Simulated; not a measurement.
# Sc3InB (Pm-3m): vibrational entropy S against temperature, fitted and tested on a withheld row

System: Sc3InB (Pm-3m), 3 Sc, 1 In and 1 B in the cell. Cell as run: a = 4.636, b = 4.636, c = 4.636 Å, angles 90.0, 90.0, 90.0°, 5 atoms. From the study “Sc3InB (Pm-3m): from the cell to its phonons”.

Method: DFT PBEsol, scalar-relativistic, plane waves, PAW; PAW set soft_1. Settings shared by all rows: cutoff 420 eV, 8×8×8 k-mesh, 4×4×4 q-mesh, Methfessel-Paxton occupations, smearing width 0.2 eV, PAW set soft 1. The phonon runs are without spin polarisation, although the cell has an odd electron count. These are harmonic frequencies at zero temperature: anharmonic shifts, linewidths and thermal expansion are left out.

Harmonic thermodynamic functions per atom, from the density of states. Interpolated from a 4×4×4 q mesh.

The table, with one value held back:

```tsv
temperature (K)	vibrational entropy S (J/mol-atom/K)
0	0.00
50	3.15
100	10.42
200	22.25
300	?
400	37.38
500	42.65
600	47.02
700	50.76
800	54.03
900	56.92
1000	59.51
```

**Question.** Choose a law, fit it, and give the withheld vibrational entropy S (temperature = 300 K).

**Law.** At high temperature the harmonic entropy is S = 3R [ln(T/θ₀) + 1] + b/T², with kθ₀ the geometric mean of ħω, so S − 3R ln T is a straight line in 1/T² (3R = 24.943 J/(mol K), T in K). Only rows from 300 K up are used. In symbols, S − 3R ln T = c0 + c1 (10⁴/T²), with vibrational entropy S in J/mol-atom/K.

**Fit.** Least squares on 7 rows: the means are 0.026951 for 10⁴/T² and -112.553 for S − 3R ln T; the sums about the means are Sxx = 0.00210642 and Sxy = 0.0291098. So c1 = Sxy/Sxx = 13.8195 and c0 = -112.553 − c1 × 0.026951 = -112.926.

```tsv
temperature (K)	10⁴/T²	S − 3R ln T	computed	fit	computed − fit
400	0.0625	-112.0675	37.38	37.385	-0.005
500	0.04	-112.3635	42.65	42.640	0.010
600	0.027778	-112.5412	47.02	47.019	0.001
700	0.020408	-112.6462	50.76	50.762	-0.002
800	0.015625	-112.7069	54.03	54.027	0.003
900	0.012346	-112.7549	56.92	56.919	0.001
1000	0.01	-112.7929	59.51	59.515	-0.005
```

The intercept is 3R (1 − ln θ₀), so θ₀ = exp(1 − c0/3R) = 251 K, or 175 cm⁻¹.

**Prediction.** At temperature = 300 K, 10⁴/T² = 0.11111, the fit gives S − 3R ln T = -111.3905, so the law predicts 30.881 J/mol-atom/K. The computed value is 30.82 J/mol-atom/K, 0.061 below the prediction (0.2 % of it). The row lies beyond the fitted rows, so this is an extrapolation.

So the prediction fails: the law follows the fitted rows but not this one.

The run (DFPT phonons, PBEsol, Sc3InB, 5 atoms, k-mesh 8×8×8, cutoff 420 eV, q-mesh 4×4×4) took 17 min on 4 threads of Arm Neoverse V2, shared host.

[Logs are printed without paths, hosts, clocks, repeated set-up lines and the standing remarks that a program may print on its own settings, such as how far it seeks lower states.]

[Hosts, paths, dates, database ids (printed as entryN), source tags and the programs' standing remarks are cut or masked in the printed files.]
